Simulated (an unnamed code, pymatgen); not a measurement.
# How much do settings move the PBEsol cell of LaSi3Ir?

A determination of LaSi3Ir (Materials Research Bulletin 19 115 1984; from the Crystallography Open Database) has the symmetry I4mm by its coordinates and, in the standard setting, a = 4.2780 Å, c = 9.8300 Å; the temperature isn't stated. Of 1 other database entry left by a screen for date, conditions and known doubts (one for each paper, copies merged, outliers from papers on other subjects dropped), 1 agrees within 0.3 % on the edges; its volume differs by +0.3 %. An edge of 4.2784 Å at 300 K is reported in arxiv:1407.6680. The calculations give a static lattice, without the thermal and zero-point expansion that the measured cell holds, so a cell somewhat smaller than measured can be the better one. Before PBEsol is judged against this, how far do numerical settings move its result?

Main program and level: unnamed code; plane-wave DFT, scalar-relativistic, without spin-orbit coupling; levels PBEsol, program as each step says.

### Step 1. Set-up

The structure is tetragonal, space group I4mm (No. 107). Conventional cell: a = 4.278 Å, b = 4.278 Å, c = 9.830 Å, α = 90.00°, β = 90.00°, γ = 90.00°. Nearest to La lie 12 Si at 3.15 to 3.34 Å and 5 Ir at 3.39 Å. Si has 2 Ir at 2.38 Å and 6 Si at 2.60 to 3.03 Å and 4 La at 3.17 to 3.34 Å nearest. Si has 1 Ir at 2.40 Å and 4 Si at 2.60 Å and 4 La at 3.15 Å nearest. Nearest to Ir lie 5 Si at 2.38 to 2.40 Å and 5 La at 3.39 Å. Farther neighbours are not listed.

### Step 2. PBEsol, the base run

PBEsol is the base level; it sets the cell against which the other runs are read. The cutoff is 420 eV.

Contents of input.yaml:

```yaml
crystal:
  lattice:
    - [-2.139, 2.139, 4.915]
    - [2.139, -2.139, 4.915]
    - [2.139, 2.139, -4.915]
  atoms:
    - { symbol: La, position: [0.0, 0.0, 0.0] }
    - { symbol: Si, position: [0.7615, 0.2615, 0.5] }
    - { symbol: Si, position: [0.2615, 0.7615, 0.5] }
    - { symbol: Si, position: [0.4112, 0.4112, 0.0] }
    - { symbol: Ir, position: [0.6553, 0.6553, 0.0] }
kpoints:
  mp_grid: { grid: [11, 11, 11] }
scf:
  occupations: { method: fermi_dirac, width: 0.05 }
hamiltonian:
  xc: pbesol
  pseudopotentials: { kind: paw, paw: { folder: soft_1 }, xc_functional: pbe }
relax:
  f_tol: 0.01
  max_steps: 60
  cell: { stress_tol: 0.02 }
output:
  forces: true
  stress: true
  write_density: true
  write_potential: true
  elf: true
  volumetric_format: npy
```

Command:

```console
$ dft run input.yaml --threads 4 --pin off --max-ram 10240MiB --backend cpu --events-out ev --progress --plain --runs-dir out
```

Numbers of over 12 decimals in the logs are rounded to 6 here.

Output:

```text
Engine: dft, x86_64-unknown-linux-gnu
Pseudopotentials: kind: paw
Pseudopotential: La, paw, valence charge 11, recommended cutoff 420 eV (normal), soft_1/La.paw
Pseudopotential: Si, paw, valence charge 4, recommended cutoff 420 eV (normal), soft_1/Si.paw
Pseudopotential: Ir, paw, valence charge 17, recommended cutoff 420 eV (normal), soft_1/Ir.paw
Functional definition: PBEsol
  exchange = pbesol_x
  correlation = pbesol_c
Crystal: 5 atoms, lattice volume = 89.951 Å³
Basis set: ecut = 420 eV, 1753 PW (Γ), exchange–correlation on 80×80×80 points (8 copies of the dense FFT grid, shifted against one another)
Bands: 25, of which v1, the nominal top of the filled ones, is band 20 counted from 1 (19 counted from 0)
Symmetry: 8 space group operations
Space group: I4mm (ITA 107), of the structure as read, at distance tolerance 4.5e-5 Å
k-points: 126 of 1331 (time reversal used)
Non-local potential: La, projectors of the file, l = 0: 3, l = 1: 2, l = 2: 2, l = 3: 3
Non-local potential: Si, projectors of the file, l = 0: 2, l = 1: 2, l = 2: 1
Non-local potential: Ir, projectors of the file, l = 0: 3, l = 1: 2, l = 2: 2, l = 3: 1
PAW form: soft (Blöchl's): semilocal exchange-correlation on the pseudo side does not see the compensation charge
PAW frozen core: La, regenerated for the run's functional, and the local potential with it (the file was generated under x = pbe(κ = 0.804, μ = 0.219515), c = pbe(β = 0.066725))
PAW frozen core: Si, regenerated for the run's functional, and the local potential with it (the file was generated under x = pbe(κ = 0.804, μ = 0.219515), c = pbe(β = 0.066725))
PAW frozen core: Ir, regenerated for the run's functional, and the local potential with it (the file was generated under x = pbe(κ = 0.804, μ = 0.219515), c = pbe(β = 0.066725))
PAW one-centre angular grid: La, 590 points (default); XC on 64 Gauss nodes
PAW one-centre angular grid: Si, 110 points (default); XC on 64 Gauss nodes
PAW one-centre angular grid: Ir, 590 points (default); XC on 64 Gauss nodes
Initial density: superposition of atomic densities (chi_scale 0.1, normalization cell, long waves kept (reshape's long-wave potential 0.00 eV rms))
Initial wavefunctions: pseudopotential atomic-orbital guess
Functional: x = pbesol(κ = 0.804, μ = 0.123457), c = pbesol(β = 0.046)
SCF iter   1: F=—  HF=-19833.046608 eV  |F-HF|=—  |Δ(HF+E_count)|=         —  Δρ=8.49e-2  dr2=1.36e1  ethr=3.10e-3  ⟨swp⟩=6.1  Hψ=14539  notcnv=0
preconditioner: auto → Kerker (q_TF=auto, 2.384 Å⁻¹)  [metal: Δε(μ)=0.023 eV  Ē_g=7.607 eV  σ=0.050 eV  W_gap=0.12  n_scr=14 (ndim 8)  ℏωp=21.4 eV  f_vac=0.000  D(μ)=2.00/eV (n_scr^D=10)]
SCF iter   2: F=—  HF=-19831.204347 eV  |F-HF|=—  |Δ(HF+E_count)|=    1.84e0  Δρ=2.65e-2  dr2=1.06e0  ethr=3.10e-3  ⟨swp⟩=5.6  Hψ=9707  notcnv=0
SCF iter   3: F=—  HF=-19831.058252 eV  |F-HF|=—  |Δ(HF+E_count)|=   1.46e-1  Δρ=1.50e-2  dr2=3.16e-1  ethr=2.64e-3  ⟨swp⟩=3.5  Hψ=4945  notcnv=0  defer=6
SCF iter   4: F=—  HF=-19830.973333 eV  |F-HF|=—  |Δ(HF+E_count)|=   8.49e-2  Δρ=3.88e-3  dr2=2.82e-2  ethr=7.91e-4  ⟨swp⟩=4.3  Hψ=6739  notcnv=0  defer=17
SCF iter   5: F=—  HF=-19830.968962 eV  |F-HF|=—  |Δ(HF+E_count)|=   4.37e-3  Δρ=1.67e-3  dr2=4.95e-3  ethr=7.04e-5  ⟨swp⟩=4.3  Hψ=5758  notcnv=0  defer=19
SCF iter   6: F=—  HF=-19830.968131 eV  |F-HF|=—  |Δ(HF+E_count)|=   8.31e-4  Δρ=3.56e-4  dr2=1.95e-4  ethr=1.24e-5  ⟨swp⟩=3.0  Hψ=5709  notcnv=0  defer=17
SCF iter   7: F=—  HF=-19830.968101 eV  |F-HF|=—  |Δ(HF+E_count)|=   2.97e-5  Δρ=9.03e-5  dr2=1.07e-5  ethr=4.87e-7  ⟨swp⟩=2.1  Hψ=4990  notcnv=0  defer=17
SCF iter   8: F=—  HF=-19830.968094 eV  |F-HF|=—  |Δ(HF+E_count)|=   6.95e-6  Δρ=3.54e-5  dr2=2.47e-6  ethr=2.67e-8  ⟨swp⟩=2.0  Hψ=5097  notcnv=0  defer=15
SCF iter   9: F=-19830.968093 eV  HF=-19830.968094 eV  |F-HF|=8.70e-8  |Δ(HF+E_count)|=   4.48e-7  Δρ=6.71e-6  dr2=9.41e-8  ethr=2.50e-10  ⟨swp⟩=8.5  Hψ=24345  notcnv=0
SCF 1 converged in 9 iterations: F = -19830.968093 eV  dr2 = 9.41e-8
  greatest PAW one-centre occupation: 1.000 electrons in one spin orbital (limit 2), on the Ir atom at site 4 (counted from 0), in its partial waves of l = 0
relax step   1: F+E_penalty+E_count = -19830.96809350 eV  Δ(F+E_penalty+E_count) = +0.000e0 eV  max|allowed force component| = 3.136e-1 eV/Å  Δτ_max = 0.0000 Å  P = -1.617 GPa  Ω = 89.951 Å³  (9 SCF iters, dr2 threshold 1.00e-7 eV, accepted)
[...]
relax step   2: F+E_penalty+E_count = -19830.97737328 eV  Δ(F+E_penalty+E_count) = -9.280e-3 eV  max|allowed force component| = 1.252e-1 eV/Å  Δτ_max = 0.0254 Å  P = +0.766 GPa  Ω = 88.369 Å³  energy of the carried Pulay correction = +1.592e-4 eV  (6 SCF iters, dr2 threshold 5.00e-7 eV, accepted)
[...]
relax step   3: F+E_penalty+E_count = -19830.97921037 eV  Δ(F+E_penalty+E_count) = -1.837e-3 eV  max|allowed force component| = 3.439e-2 eV/Å  Δτ_max = 0.0151 Å  P = +0.069 GPa  Ω = 88.763 Å³  energy of the carried Pulay correction = +1.193e-4 eV  (5 SCF iters, dr2 threshold 5.00e-7 eV, accepted)
[...]
relax step   4: F+E_penalty+E_count = -19830.97935243 eV  Δ(F+E_penalty+E_count) = -1.421e-4 eV  max|allowed force component| = 1.119e-2 eV/Å  Δτ_max = 0.0039 Å  P = -0.059 GPa  Ω = 88.854 Å³  energy of the carried Pulay correction = +1.102e-4 eV  (5 SCF iters, dr2 threshold 7.53e-8 eV, accepted)
[...]
relax step   5: F+E_penalty+E_count = -19830.97937329 eV  Δ(F+E_penalty+E_count) = -2.086e-5 eV  max|allowed force component| = 1.895e-3 eV/Å  Δτ_max = 0.0008 Å  P = -0.001 GPa  Ω = 88.825 Å³  energy of the carried Pulay correction = +1.130e-4 eV  (5 SCF iters, dr2 threshold 1.45e-8 eV, accepted)
[...]
relax step   6: F+E_penalty+E_count = -19830.97925940 eV  Δ(F+E_penalty+E_count) = +1.139e-4 eV  max|allowed force component| = 1.886e-3 eV/Å  Δτ_max = 0.0000 Å  P = -0.001 GPa  Ω = 88.825 Å³  stress off target by 2.09e-3 GPa  SCF on the basis re-selected at this cell (its energy is not comparable with the rows above)  (5 SCF iters)
basis re-selected at this cell: Δ(F+E_penalty+E_count) = +1.139e-4 eV, ΔP = +0.000 GPa vs the last step (what re-selecting the basis moved, of the pressure what is left beyond the Pulay correction that the steps carried, after the strain that the cell walked since its last selection, with what the two solves' SCF thresholds leave and, on support functions, any second-order correction that the steps lacked; it is no m [...]
SCF converged after 5 iterations
Free energy (F): -19830.979259 eV
Harris-Foulkes:  -19830.979259 eV  (|F-HF|=7.28e-12)
Internal energy: -19830.966024 eV  (E = F + TS)
E sigma→0 (E₀):  -19830.972642 eV
Entropy (-TS):   -0.013235 eV (-2.647 meV/atom)
Fermi energy:    13.616153 eV
--- Per-component energies (eV) ---
  E_band       = -204.936202
  E_kinetic    = 855.875730
  E_local      = -2493.172626  (includes V_loc(G=0)·N_el)
  E_nonlocal   = 348.908768
  E_hartree    = 998.710104
  E_xc         = -544.008422
  E_vxc        = -551.542347  (∫ρ·V_xc dr)
  E_paw        = -15952.129167  (= ΣΔE_a)
  E_vpaw       = -362.426325  (= ΣTr[D̂ρ^β])
  E_aug_tail   = 0.000479  (compensation charges beyond the density's cutoff)
  E_ewald      = -3045.679958
  E_core_change = 0.529066  (= ΣΔE_core)
  E_smearing   = -0.013235  (= −TS)
  E_closure    = 0.000000  (closes the sum)
  Σ components = -19830.979259   (vs F -19830.979259, Δ=0.00e0)
--- Forces (eV/Å), atoms counted from 1 ---
  atom   1  La    -0.00000000     0.00000000     0.00001362
  atom   2  Si     0.00000000    -0.00000000    -0.00045400
  atom   3  Si    -0.00000000     0.00000000    -0.00045400
  atom   4  Si     0.00000000    -0.00000000     0.00188603
  atom   5  Ir     0.00000000     0.00000000    -0.00099149
  max |Σ_I F_I| component: 1.62e-7 eV/Å
--- Stress (GPa, compression-positive) ---
       -0.000223       0.000000       0.000000
        0.000000      -0.000223       0.000000
        0.000000      -0.000000      -0.002089
  P = ⅓ Tr σ = -0.0008 GPa (-0.008 kbar)
--- Band table (eV; the first three rows and the last of 126) ---
  k-point 0: bands = [... 16 lower, 10.7979, 11.9200, 11.9200, 13.7019, 13.7019, 14.8223, 15.5443, 15.7812, ... 1 higher]
  k-point 1: bands = [... 16 lower, 10.7069, 12.0059, 12.1338, 12.8448, 13.5383, 14.9555, 15.6474, 15.8675, ... 1 higher]
  k-point 2: bands = [... 16 lower, 11.0476, 11.6673, 12.1961, 12.6035, 13.4852, 15.1435, 15.7955, 15.8404, ... 1 higher]
  k-point 125: bands = [... 16 lower, 11.0166, 11.5570, 13.3991, 14.1818, 14.3855, 15.0889, 15.1733, 15.5639, ... 1 higher]
--- Relaxed structure (5 steps of the walk, 5 accepted, 1 SCFs on fresh bases) ---
  F+E_penalty+E_count = -19830.97925940 eV   max|allowed force component| = 1.886e-3 eV/Å   (the final SCF, on the basis selected at the relaxed cell)
  cell:  # Å, volume = 88.8251 Å³
    - [-2.126926, 2.126926, 4.908752]
    - [2.126926, -2.126926, 4.908752]
    - [2.126926, 2.126926, -4.908752]
  atoms:
    - { symbol: La, position: [-0.00135495, -0.00135495, 0] }
    - { symbol: Si, position: [0.762313, 0.262313, 0.500000] }
    - { symbol: Si, position: [0.262313, 0.762313, 0.500000] }
    - { symbol: Si, position: [0.412563, 0.412563, 0] }
    - { symbol: Ir, position: [0.653666, 0.653666, 0] }
```

Wall time 36 s (4 threads of AMD EPYC 9R14 (Zen 4), shared host); peak memory 0.72 GiB.

The PAW files were generated with PBE; the program regenerates their frozen core and local potential for this functional.

Step by step:

| step | energy less that of the first step (eV) | largest force component (eV/Å) | pressure (GPa) | volume (Å³) |
| --- | --- | --- | --- | --- |
| 1 | 0.0000 | 0.3136 | -1.62 | 89.95 |
| 2 | -0.0093 | 0.1252 | 0.77 | 88.37 |
| 3 | -0.0111 | 0.0344 | 0.07 | 88.76 |
| 4 | -0.0113 | 0.0112 | -0.06 | 88.85 |
| 5 | -0.0113 | 0.0019 | 0.00 | 88.83 |
| 6* | -0.0112 | 0.0019 | 0.00 | 88.83 |

Relaxation steps marked * repeat the geometry before them on a plane-wave basis chosen anew for their cell, so energy and pressure can jump there.

Forces are held to the 8 operations that the run works with; a distortion that breaks them can't arise in this run.

| conventional cell, symmetrised | before | after | change |
| --- | --- | --- | --- |
| a (Å) | 4.278 | 4.254 | -0.6 % |
| b (Å) | 4.278 | 4.254 | -0.6 % |
| c (Å) | 9.830 | 9.818 | -0.1 % |
| volume (Å³/atom) | 17.99 | 17.77 | -1.3 % |

The atoms that moved most (Å, as changes of fractional coordinates times the final cell):

| atom | dx | dy | dz | length |
| --- | --- | --- | --- | --- |
| Ir5 | 0.000 | 0.000 | -0.016 | 0.016 |
| Si4 | 0.000 | 0.000 | 0.013 | 0.013 |
| La1 | 0.000 | 0.000 | -0.013 | 0.013 |
| Si3 | 0.000 | 0.000 | 0.008 | 0.008 |
| Si2 | 0.000 | 0.000 | 0.008 | 0.008 |

Final coordinates:

```cif
data_structure
_symmetry_space_group_name_H-M 'P 1'
_symmetry_Int_Tables_number 1
_cell_length_a 5.7570
_cell_length_b 5.7570
_cell_length_c 5.7570
_cell_angle_alpha 136.637
_cell_angle_beta 136.637
_cell_angle_gamma 62.997
_cell_volume 88.83
loop_
_atom_site_label
_atom_site_type_symbol
_atom_site_fract_x
_atom_site_fract_y
_atom_site_fract_z
_atom_site_occupancy
La1 La 0.99865 0.99865 0.00000 1
Si2 Si 0.76231 0.26231 0.50000 1
Si3 Si 0.26231 0.76231 0.50000 1
Si4 Si 0.41256 0.41256 0.00000 1
Ir5 Ir 0.65367 0.65367 0.00000 1
```

Conventional cell: a = 4.2538 Å (-0.56 %), c = 9.8175 Å (-0.13 %); volume 17.765 Å³ an atom.

PBEsol: volume error -1.3 %.

### Step 3. PBEsol, k-mesh 8×8×8

This run takes the base input with another k-mesh, to see whether the cell has converged in Brillouin-zone sampling.

input.yaml, as its differences from that of step 2:

```diff
@@ -12,3 +12,3 @@
 kpoints:
-  mp_grid: { grid: [11, 11, 11] }
+  mp_grid: { grid: [8, 8, 8] }
 scf:
@@ -25,5 +25 @@
   stress: true
-  write_density: true
-  write_potential: true
-  elf: true
-  volumetric_format: npy
```

Output:

```text
[...]
Crystal: 5 atoms, lattice volume = 89.951 Å³
Basis set: ecut = 420 eV, 1753 PW (Γ), exchange–correlation on 80×80×80 points (8 copies of the dense FFT grid, shifted against one another)
Bands: 25, of which v1, the nominal top of the filled ones, is band 20 counted from 1 (19 counted from 0)
Symmetry: 8 space group operations
[...]
k-points: 59 of 512 (time reversal used)
[...]
cell:  # Å, volume = 88.8285 Å³
    - [-2.127410, 2.127410, 4.906706]
    - [2.127410, -2.127410, 4.906706]
    - [2.127410, 2.127410, -4.906706]
  atoms:
    - { symbol: La, position: [-0.0012451, -0.0012451, 0] }
    - { symbol: Si, position: [0.762413, 0.262413, 0.500000] }
    - { symbol: Si, position: [0.262413, 0.762413, 0.500000] }
    - { symbol: Si, position: [0.412296, 0.412296, 0] }
    - { symbol: Ir, position: [0.653623, 0.653623, 0] }
[key lines of the parts left out:]
SCF converged after 5 iterations
Free energy (F): -19830.979187 eV
Fermi energy:    13.592681 eV
P = ⅓ Tr σ = 0.0016 GPa (0.016 kbar)
```

Wall time 13 s (4 threads); peak memory 0.61 GiB.

Conventional cell: a = 4.2548 Å (-0.54 %), c = 9.8134 Å (-0.17 %); volume 17.766 Å³ an atom.

PBEsol, k-mesh 8×8×8: volume error -1.2 %, against -1.3 % for PBEsol; the edges move by 0.04 % at most.

[end of part 1 of 2]

[Logs are printed without paths, hosts, clocks, repeated set-up lines and the standing remarks that a program may print on its own settings, such as how far it seeks lower states.]

[Hosts, paths, dates, database ids (printed as entryN), source tags and the programs' standing remarks are cut or masked in the printed files.]

[Quantum ESPRESSO's closing line is left out.]
